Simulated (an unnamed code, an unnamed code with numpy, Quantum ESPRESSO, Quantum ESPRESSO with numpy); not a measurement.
**Quantum ESPRESSO and the unnamed code on the carriers of BN**

How far can the band-edge numbers of BN be trusted? Compute them twice, with different programs.

Calculated with Quantum ESPRESSO 7.5 and the unnamed code; DFT LDA, scalar-relativistic, plane waves, GBRV ultrasoft pseudopotentials, in the first sound run; inputs show where later runs differ.

Most raw output is cut from this account.

### Step 1. Starting point

Symmetry: Fmm2, No. 42, orthorhombic system. The conventional cell has a = 2.493 Å, b = 6.516 Å, c = 4.311 Å, α = 90.00°, β = 90.00°, γ = 90.00°. B has 3 N at 1.44 Å nearest. Nearest to N lie 3 B at 1.44 Å. Farther neighbours and most contacts between anions are not listed.

### Step 2. Ground state, Quantum ESPRESSO

The self-consistent density of the unstrained cell, on which its band runs build.

Input file scf.in:

```
&control
   calculation = 'scf'
   prefix = 'x'
   outdir = './tmp'
   pseudo_dir = './pseudo'
   tprnfor = .true.
   tstress = .true.
/
&system
   ibrav = 0
   nat = 2
   ntyp = 2
   ecutwfc = 45.0
   ecutrho = 270.0
   occupations = 'fixed'
   nbnd = 6
/
&electrons
   conv_thr = 1.0d-12
   mixing_beta = 0.7
   electron_maxstep = 100
/
ATOMIC_SPECIES
 B      10.8100  B.upf
 N      14.0070  N.upf
CELL_PARAMETERS angstrom
     0.000000000    3.257937798    2.155669083
     1.246631953    0.000000000    2.155669083
     1.246631953    3.257937798    0.000000000
ATOMIC_POSITIONS crystal
 B      0.000133308   0.000133308   0.999866692
 N      0.666566692   0.666566692   0.333433308
K_POINTS automatic
 10 10 10 0 0 0
```

The run is started by

```console
> OMP_NUM_THREADS=1 mpirun -n 4 pw.x -nk 4 -in scf.in > scf.out
```

This step gave:

| Item | Value |
| --- | --- |
| free energy | -363.7328 eV |
| energy per atom | -181.8664 eV |
| volume per atom | 8.755 Å³ |
| pressure | 0.07767 GPa |
| gap on the ground-state mesh | 3.326 eV |

At this level the gap is 3.33 eV on the k-mesh of the self-consistent run, which can miss the band edges.

### Step 3. Bands over the whole zone, Quantum ESPRESSO

Transport needs the bands over the whole zone. They are solved at fixed density on 12×12×12 points, with empty bands.

Input file nscf.in:

```
&control
  verbosity = 'high'
   calculation = 'nscf'
   prefix = 'x'
   outdir = './tmp'
   pseudo_dir = './pseudo'
/
&system
  nbnd = 12
   ibrav = 0
   nat = 2
   ntyp = 2
   ecutwfc = 45.0
   ecutrho = 270.0
   occupations = 'fixed'
/
&electrons
  diago_full_acc = .true.
  diago_thr_init = 1.0d-9
   conv_thr = 1.0d-12
   mixing_beta = 0.7
   electron_maxstep = 100
/
ATOMIC_SPECIES
 B      10.8100  B.upf
 N      14.0070  N.upf
CELL_PARAMETERS angstrom
     0.000000000    3.257937798    2.155669083
     1.246631953    0.000000000    2.155669083
     1.246631953    3.257937798    0.000000000
ATOMIC_POSITIONS crystal
 B      0.000133308   0.000133308   0.999866692
 N      0.666566692   0.666566692   0.333433308
K_POINTS automatic
 12 12 12 0 0 0
```

The run is started by

```console
> OMP_NUM_THREADS=1 mpirun -n 4 pw.x -nk 4 -in nscf.in > nscf.out
```

Numbers from this step:

* gap on the band mesh: 3.342 eV

### Step 4. Effective masses, Quantum ESPRESSO

The curvature is taken from levels at small steps around each extremum, in 13 directions and at two step lengths.

bands.in, as its differences from nscf.in of step 3:

```diff
@@ -2,3 +2,3 @@
   verbosity = 'high'
-   calculation = 'nscf'
+   calculation = 'bands'
    prefix = 'x'
@@ -33,3 +33,12 @@
  N      0.666566692   0.666566692   0.333433308
-K_POINTS automatic
- 12 12 12 0 0 0
+K_POINTS crystal
+ 159
+   0.000000000 -0.500000000 -0.500000000 1
+   0.000000000 -0.492063694 -0.492063694 1
+   0.020740676 -0.500000000 -0.479259324 1
+   0.013723416 -0.486276584 -0.500000000 1
+   0.014665873 -0.494388185 -0.479722312 1
+  -0.014665873 -0.494388185 -0.509054057 1
+   0.009703920 -0.484684264 -0.494388185 1
+  -0.009703920 -0.504092105 -0.494388185 1
+      [... 151 more points cut here ...]
```

The run is started by

```console
> OMP_NUM_THREADS=1 mpirun -n 4 pw.x -nk 4 -in bands.in > bands.out
```

This step gave:

```yaml
gap: 3.221 eV
least_direct_gap_at_the_extrema: 4.998 eV
```

Principal masses from central differences at 0.008 and 0.03 1/Å; none where several bands meet, where no mass tensor could be fitted or where the gap at the point is too small for a parabola; 0.04 and 0.08 1/Å away from Γ, extrapolated to zero step, since the plane-wave count jumps with k; further search points (duplicates, points on the flank of a listed extremum, points without a mass tensor) are left out. Band extrema:

| band | point | k1 | k2 | k3 | valleys in the zone | degeneracy | E - E_VBM (eV) | direct gap there (eV) | m1 (m_e) | m2 (m_e) | m3 (m_e) | DOS mass of one valley (m_e) | conductivity mass (m_e) | non-parabolicity (1/eV) |
| --- | --- | --- | --- | --- | --- | --- | --- | --- | --- | --- | --- | --- | --- | --- |
| conduction | T | 0 | -0.5 | -0.5 | 1 | 1 | 3.221 | 5.139 | 0.21 | 0.739 | 2.28 | 0.708 | 0.458 | - |
| valence | (0.5,0.37,-0.13) | 0.4994 | 0.3657 | -0.1349 | 2 | 1 | 0 | 4.998 | 0.649 | 0.786 | 1.83 | 0.977 | 0.893 | - |

Cartesian directions of the cell. Directional masses, by row:

| band | point | branch from the edge | offset from the edge (eV) | m along 100 (m_e) | m along 010 (m_e) | m along 001 (m_e) | m along 110 (m_e) | m along 101 (m_e) | m along 011 (m_e) | m along 111 (m_e) |
| --- | --- | --- | --- | --- | --- | --- | --- | --- | --- | --- |
| conduction | T | 1 | 0 | 2.28 | 0.739 | 0.21 | 1.12 | 0.385 | 0.327 | 0.458 |
| valence | (0.5,0.37,-0.13) | 1 | 0 | 0.786 | 1.83 | 0.649 | 1.1 | 0.711 | 0.958 | 0.894 |

The refined gap is 3.221 eV, 104 meV under the value on the ground-state mesh, which misses an extremum.

### Step 5. Transport from the interpolated bands, Quantum ESPRESSO

Boltzmann transport with one relaxation time: doping only moves the chemical potential, and τ drops out of the Seebeck and Hall coefficients.

This step: DFT LDA, scalar-relativistic, plane waves, GBRV ultrasoft pseudopotentials (Quantum ESPRESSO with numpy post-processing).

Numbers from this step:

```
hole density-of-states mass at 300 K     : 1.36 m_e, all valleys
electron density-of-states mass at 300 K : 0.698 m_e, all valleys; rough where light
gap used                                 : 3.221 eV
```

Mean of the diagonal. Table of Seebeck coefficient by n-type doping:

| n-type doping (cm^-3) | 300 K (μV/K) | 600 K (μV/K) | 900 K (μV/K) |
| --- | --- | --- | --- |
| 1.0e17 | - | -737 | -791 |
| 1.0e18 | - | -538 | -593 |
| 3.0e18 | - | -444 | -498 |
| 1.0e19 | - | -342 | -396 |
| 3.0e19 | - | -251 | -303 |
| 1.0e20 | - | -159 | -206 |
| 3.0e20 | -48.5 | -92.2 | -129 |
| 1.0e21 | -21.7 | -43.8 | -68.7 |

Mean of the diagonal. Table of Seebeck coefficient by p-type doping:

| p-type doping (cm^-3) | 300 K (μV/K) | 600 K (μV/K) | 900 K (μV/K) |
| --- | --- | --- | --- |
| 1.0e17 | 761 | 858 | 920 |
| 1.0e18 | 563 | 659 | 721 |
| 3.0e18 | 469 | 565 | 627 |
| 1.0e19 | 366 | 461 | 523 |
| 3.0e19 | 274 | 368 | 429 |
| 1.0e20 | 180 | 268 | 328 |
| 3.0e20 | 108 | 184 | 240 |
| 1.0e21 | 55.9 | 110 | 156 |

Settings: bands on 12×12×12 points, 1687 star functions (5 a point), sums on 77×77×77; no shift of the gap.

### Step 6. Deformation potentials, Quantum ESPRESSO

Levels of different cells share no zero. Differences between bands need none; single edges are taken against the potential at the nuclei.

Numbers from this step:

* modulus for uniform scaling (Voigt): 255.6 GPa
* conduction volume potential: 3.586 eV, from the electrostatic potential at the nuclei
* valence volume potential: 3.474 eV, from the electrostatic potential at the nuclei
* longitudinal constants: 912.4, 30.4, 918.4 GPa, along x, y and z of the run's Cartesian frame, ions relaxed
* effective acoustic potentials: 5.93, 5.09 eV, electrons and holes, as the scattering model takes them: the volume part, with a shear part where a uniaxial potential or b and d were obtained; below cubic symmetry the r.m.s. over the strain directions that were run, each counted once
* bulk modulus: 28.8 GPa
* volume deformation potential of the gap: 0.111 eV, dE_gap/dlnV

Central differences at +-0.01; hydro per unit volume strain; mean over a degenerate set; potential at the nuclei: smooth potential under a Gaussian of 0.2 Å, mean over atoms; neither reference gives absolute potentials. Deformation, by row:

| strain | band | point | kx (Å⁻¹) | ky (Å⁻¹) | kz (Å⁻¹) | dE/d(strain), from the electrostatic potential at the nuclei (eV) | the same from the deepest semicore band (eV) | lowest branch less the mean (eV) | highest branch less the mean (eV) |
| --- | --- | --- | --- | --- | --- | --- | --- | --- | --- |
| hydro | conduction | T | 0 | -0.964 | -1.457 | 3.586 | - | - | - |
| hydro | valence | (0.5,0.37,-0.13) | -0.677 | 0.001 | 1.457 | 3.474 | - | - | - |
| xx | conduction | T | 0 | -0.964 | -1.457 | 8.933 | - | - | - |
| xx | valence | (0.5,0.37,-0.13) | -0.677 | 0.001 | 1.457 | 6.674 | - | - | - |
| yy | conduction | T | 0 | -0.964 | -1.457 | 4.392 | - | - | - |
| yy | valence | (0.5,0.37,-0.13) | -0.677 | 0.001 | 1.457 | -1.75 | - | - | - |
| zz | conduction | T | 0 | -0.964 | -1.457 | -2.551 | - | - | - |
| zz | valence | (0.5,0.37,-0.13) | -0.677 | 0.001 | 1.457 | 5.494 | - | - | - |

One per cent more volume, by uniform scaling, moves the gap of 3.22 eV by +1 meV.

### Step 7. Bands over the whole zone, the unnamed code

This step: DFT LDA, scalar-relativistic, plane waves, PAW; PAW set soft_1 (unnamed code).

Input file input.yaml:

```yaml
crystal:
  lattice:
    - [0.0, 3.257937798, 2.155669083]
    - [1.246631953, 0.0, 2.155669083]
    - [1.246631953, 3.257937798, 0.0]
  atoms:
    - { symbol: B, position: [0.000133308, 0.000133308, 0.999866692] }
    - { symbol: "N", position: [0.666566692, 0.666566692, 0.333433308] }
kpoints:
  mp_grid: { grid: [10, 10, 10] }
  band_path:
    path:
      - [[0.0, 0.0, 0.0], [0.5, 0.0, 0.5], [1.0, 0.5, 0.5], [0.5, 0.5, 0.0], [0.0, 0.0, 0.0], [0.0, 0.37021307, 0.37021307]]
      - [[1.0, 0.62978693, 0.62978693], [1.0, 0.5, 0.5]]
      - [[0.5, 0.0, 0.5], [0.5, 0.29700466, 0.79700466]]
      - [[0.5, 0.70299534, 0.20299534], [0.5, 0.5, 0.0]]
    npoints: 8
hamiltonian:
  xc: lda
  pseudopotentials: { kind: paw, paw: { folder: soft_1 }, xc_functional: pbe }
scf:
  occupations: { method: gaussian, width: 0.01 }
  n_extra_bands: 8
output:
  eigenvalues: true
  boltztrap: { nscf_kmesh: [12, 12, 12] }
checkpoint:
  read: start.run
  write: ck
  compress: false
  write_wavefunctions: false
  write_every: 100000
```

The run is started by

```console
> dft run input.yaml --threads 4 --pin off --max-ram 9216MiB --backend cpu --events-out ev --progress --plain --runs-dir out
```

Run time: 1.5 s. Hardware: 4 threads; peak memory 0.44 GiB.

Numbers from this step:

- free energy: -526.3481 eV
- energy per atom: -263.1740 eV
- volume per atom: 8.755 Å³/atom
- gap on the ground-state mesh: 3.332 eV
- direct gap on the ground-state mesh: 4.546 eV

Electronic bands along the path, in eV, zero at the Fermi level of the run; v1 is the highest filled band, c1 the lowest empty one:

| point | v2 | v1 | c1 | c2 |
| --- | --- | --- | --- | --- |
| Γ | -3.15 | -3.14 | 3.21 | 9.77 |
| halfway | -3.17 | -3.14 | 5.73 | 9.79 |
| Y | -3.19 | -3.13 | 8.40 | 9.70 |
| halfway | -6.65 | -4.85 | 6.39 | 8.83 |
| T | -6.06 | -3.48 | 1.67 | 8.22 |
| halfway | -6.02 | -2.80 | 2.75 | 8.19 |
| Z | -5.98 | -2.04 | 4.33 | 7.76 |
| halfway | -4.79 | -4.48 | 5.05 | 8.19 |
| Γ | -3.15 | -3.14 | 3.21 | 9.77 |
| halfway | -6.16 | -3.69 | 5.80 | 6.25 |
| Σ0 | -8.50 | -2.50 | 2.16 | 10.62 |
| jump to U0 | -8.50 | -2.50 | 2.16 | 10.62 |
| halfway | -6.93 | -3.20 | 1.83 | 9.51 |
| T | -6.06 | -3.48 | 1.67 | 8.22 |
| jump to Y | -3.19 | -3.13 | 8.40 | 9.70 |
| halfway | -6.55 | -5.36 | 6.98 | 10.15 |
| C0 | -8.68 | -2.36 | 3.37 | 11.16 |
| jump to A0 | -8.68 | -2.36 | 3.37 | 11.16 |
| halfway | -7.76 | -1.66 | 3.81 | 9.85 |
| Z | -5.98 | -2.04 | 4.33 | 7.76 |

On this path the gap is indirect, 3.23 eV, with the valence top between A0 and Z and the conduction bottom at T. The least direct gap is 4.41 eV.

### Step 8. Effective masses, the unnamed code

input.yaml, the sections that differ from step 7:

```yaml
kpoints:
  mp_grid: { grid: [10, 10, 10] }
output:
  eigenvalues: true
  eigenstates:
    kpoints:
      - [0.0, -0.5, -0.5]
      - [0.0, -0.498412739, -0.498412739]
      - [0.004148135, -0.5, -0.495851865]
      - [0.002744683, -0.497255317, -0.5]
      - [0.002933175, -0.498877637, -0.495944462]
      - [-0.002933175, -0.498877637, -0.501810811]
      - [0.001940784, -0.496936853, -0.498877637]
      - [-0.001940784, -0.500818421, -0.498877637]
      [... 151 more points cut here ...]
# crystal, hamiltonian, scf, checkpoint: as in step 7
```

Wall time 1.1 s (4 threads); peak memory 0.44 GiB; 4 s of CPU time.

Numbers from this step:

* gap: 3.228 eV
* least direct gap at the extrema: 4.990 eV

Principal masses from central differences at 0.008 and 0.03 1/Å; none where several bands meet, where no mass tensor could be fitted or where the gap at the point is too small for a parabola; further search points (duplicates, points on the flank of a listed extremum, points without a mass tensor) are left out. Band extrema:

| band | point | k1 | k2 | k3 | valleys in the zone | degeneracy | E - E_VBM (eV) | direct gap there (eV) | m1 (m_e) | m2 (m_e) | m3 (m_e) | DOS mass of one valley (m_e) | conductivity mass (m_e) | non-parabolicity (1/eV) |
| --- | --- | --- | --- | --- | --- | --- | --- | --- | --- | --- | --- | --- | --- | --- |
| conduction | T | 0 | -0.5 | -0.5 | 1 | 1 | 3.228 | 5.142 | 0.211 | 0.742 | 2.31 | 0.712 | 0.46 | - |
| valence | (-0.5,-0.63,-0.14) | 0.4994 | 0.3656 | -0.135 | 2 | 1 | 0 | 4.99 | 0.656 | 0.79 | 1.85 | 0.987 | 0.901 | - |

Cartesian directions of the cell. Directional masses, by row:

| band | point | branch from the edge | offset from the edge (eV) | m along 100 (m_e) | m along 010 (m_e) | m along 001 (m_e) | m along 110 (m_e) | m along 101 (m_e) | m along 011 (m_e) | m along 111 (m_e) |
| --- | --- | --- | --- | --- | --- | --- | --- | --- | --- | --- |
| conduction | T | 1 | 0 | 2.31 | 0.742 | 0.211 | 1.12 | 0.386 | 0.328 | 0.46 |
| valence | (-0.5,-0.63,-0.14) | 1 | 0 | 0.788 | 1.85 | 0.657 | 1.12 | 0.717 | 0.968 | 0.902 |

The refined gap is 3.228 eV, 105 meV under the value on the ground-state mesh, which misses an extremum.

### Step 9. Transport from the interpolated bands, the unnamed code

This step: DFT LDA, scalar-relativistic, plane waves, PAW; PAW set soft_1 (unnamed code with numpy post-processing).

This step gave:

```yaml
electron_density_of_states_mass_at_300_k: 0.7 m_e, all valleys; rough where light
gap_used: 3.228 eV
```

Mean of the diagonal. Seebeck coefficient against n-type doping:

| n-type doping (cm^-3) | 300 K (μV/K) | 600 K (μV/K) | 900 K (μV/K) |
| --- | --- | --- | --- |
| 1.0e17 | - | -737 | -792 |
| 1.0e18 | - | -539 | -594 |
| 3.0e18 | - | -445 | -499 |
| 1.0e19 | - | -342 | -396 |
| 3.0e19 | - | -252 | -304 |
| 1.0e20 | - | -160 | -207 |
| 3.0e20 | -48.9 | -92.7 | -130 |
| 1.0e21 | -21.7 | -44.1 | -69.4 |

Mean of the diagonal. Table of Seebeck coefficient by p-type doping:

| p-type doping (cm^-3) | 300 K (μV/K) | 600 K (μV/K) | 900 K (μV/K) |
| --- | --- | --- | --- |
| 1.0e17 | 761 | 858 | 920 |
| 1.0e18 | 563 | 659 | 721 |
| 3.0e18 | 469 | 565 | 627 |
| 1.0e19 | 366 | 462 | 523 |
| 3.0e19 | 274 | 368 | 429 |
| 1.0e20 | 180 | 268 | 328 |
| 3.0e20 | 108 | 184 | 240 |
| 1.0e21 | 56.1 | 110 | 156 |

Settings: bands on 12×12×12 points, 1687 star functions (5 a point), sums on 77×77×77; no shift of the gap.

The thermal density-of-states mass of electrons, 0.7 mₑ, agrees with 0.71 mₑ from the curvature and the valley count.

### Step 10. Deformation potentials, the unnamed code

This step gave:

```yaml
modulus_for_uniform_scaling_voigt: 253.2 GPa
conduction_volume_potential: 3.284 eV, from the electrostatic potential at the nuclei
valence_volume_potential: 3.198 eV, from the electrostatic potential at the nuclei
longitudinal_constants: 907.8, 30.7, 914.1 GPa, along x, y and z of the run's Cartesian frame, ions relaxed
effective_acoustic_potentials: 5.73, 4.75 eV, electrons and holes, as the scattering model takes them: the volume part, with a shear part where a uniaxial potential or b and d were obtained; below cubic symmetry the r.m.s. over the strain directions that were run, each counted once
bulk_modulus: 28.9 GPa
volume_deformation_potential_of_the_gap: 0.086 eV, dE_gap/dlnV
```

Central differences at +-0.005; hydro per unit volume strain; mean over a degenerate set; potential at the nuclei: smooth potential under a Gaussian of 0.2 Å, mean over atoms; neither reference gives absolute potentials. Deformation, by row:

| strain | band | point | kx (Å⁻¹) | ky (Å⁻¹) | kz (Å⁻¹) | dE/d(strain), from the electrostatic potential at the nuclei (eV) | the same from the deepest semicore band (eV) | lowest branch less the mean (eV) | highest branch less the mean (eV) |
| --- | --- | --- | --- | --- | --- | --- | --- | --- | --- |
| hydro | conduction | T | 0 | -0.964 | -1.457 | 3.284 | - | - | - |
| hydro | valence | (-0.5,-0.63,-0.14) | -0.677 | 0.001 | 1.457 | 3.198 | - | - | - |
| xx | conduction | T | 0 | -0.964 | -1.457 | 8.416 | - | - | - |
| xx | valence | (-0.5,-0.63,-0.14) | -0.677 | 0.001 | 1.457 | 6.249 | - | - | - |
| yy | conduction | T | 0 | -0.964 | -1.457 | 4.379 | - | - | - |
| yy | valence | (-0.5,-0.63,-0.14) | -0.677 | 0.001 | 1.457 | -1.714 | - | - | - |
| zz | conduction | T | 0 | -0.964 | -1.457 | -2.94 | - | - | - |
| zz | valence | (-0.5,-0.63,-0.14) | -0.677 | 0.001 | 1.457 | 5.066 | - | - | - |

One per cent more volume, by uniform scaling, moves the gap of 3.23 eV by +1 meV.

### Step 11. Zone-centre phonons and dielectric response, the unnamed code

Polar scattering is set by the two dielectric constants and the longitudinal optical modes, which linear response at the zone centre gives.

This step: DFT LDA, scalar-relativistic, plane waves, PAW; PAW set soft_1 (unnamed code).

input.yaml, the sections that differ from step 8:

```yaml
scf:
  occupations: { method: fixed }
output:
  eigenvalues: true
phonons:
  method: dfpt
  dielectric: true
  rigid_motions: translations
# crystal, kpoints, hamiltonian: as in step 8
# checkpoint: removed
```

Elapsed: 18 s, on 4 threads; peak memory 0.85 GiB; 68 s of CPU time.

Numbers from this step:

```yaml
vbm_k: -0.5, 0.4, -0.1000
cbm_k: 0, -0.5, -0.5
gamma_frequencies: 0, 0, 0, 763.1, 1380, 1380 cm⁻¹ (negative: imaginary), no LO-TO term
point_group: mm2
```

ε∞:

```
4.92 0.00 0.00
0.00 2.76 0.00
0.00 0.00 4.95
```

ε₀ (ions relaxed, fixed cell):

```
6.67 0.00 0.00
0.00 3.18 0.00
0.00 0.00 6.70
```

Born charge (rows field, columns displacement) (e), principal values of the symmetric part by kind of site:

| atom | atoms with these values | low | middle | high | mean |
| --- | --- | --- | --- | --- | --- |
| B1 | 1 | 0.73 | 2.69 | 2.70 | 2.04 |
| N2 | 1 | -2.70 | -2.69 | -0.73 | -2.04 |

In full for N2:

```
-2.70  0.00  0.00
 0.00 -0.73  0.00
 0.00  0.00 -2.69
```

The ions raise the dielectric constant from 4.21 to 5.52, as means over the axes. At Γ itself the modes leave out the LO-TO term; with it the longitudinal polar modes lie above their transverse partners.

### Step 12. Outcome

```
gap                                     : 3.22 (Quantum ESPRESSO), 3.23 (unnamed code) eV
electron conductivity mass              : 0.458 (Quantum ESPRESSO), 0.46 (unnamed code) mₑ
Seebeck, p-type 1e19 cm⁻³, 300 K        : 366 (Quantum ESPRESSO), 366 (unnamed code) µV/K
volume deformation potential of the gap : 0.111 (Quantum ESPRESSO), 0.086 (unnamed code) eV
bulk modulus                            : 28.8 (Quantum ESPRESSO), 28.9 (unnamed code) GPa
```

In words: The gaps differ by 7 meV. Among the quantities of the table that exceed 0.2 in their units, and the masses, the largest relative difference is in the electron conductivity mass (0.4 %), and the median over these 4 is 0.3 %. The programs use different potentials, which explains part of the differences. Potentials of a single edge depend on each program's reference level, so only differences of edges are ranked here. The runs shown took CPU time: 77 s in the unnamed code, on shared hosts. The structure was relaxed in Quantum ESPRESSO beforehand. The strained runs behind the potentials are not shown. Semilocal functionals usually give gaps that are too small, and light masses that are too light along with them. The PAW files were made for PBE, whichever functional acts on the valence electrons.

[Launcher and loader lines and one remark on files are left out of these logs.]

[Logs are printed without paths, hosts, clocks, repeated set-up lines and the standing remarks that a program may print on its own settings, such as how far it seeks lower states.]

[Hosts, paths, dates, database ids (printed as entryN), source tags and the programs' standing remarks are cut or masked in the printed files.]
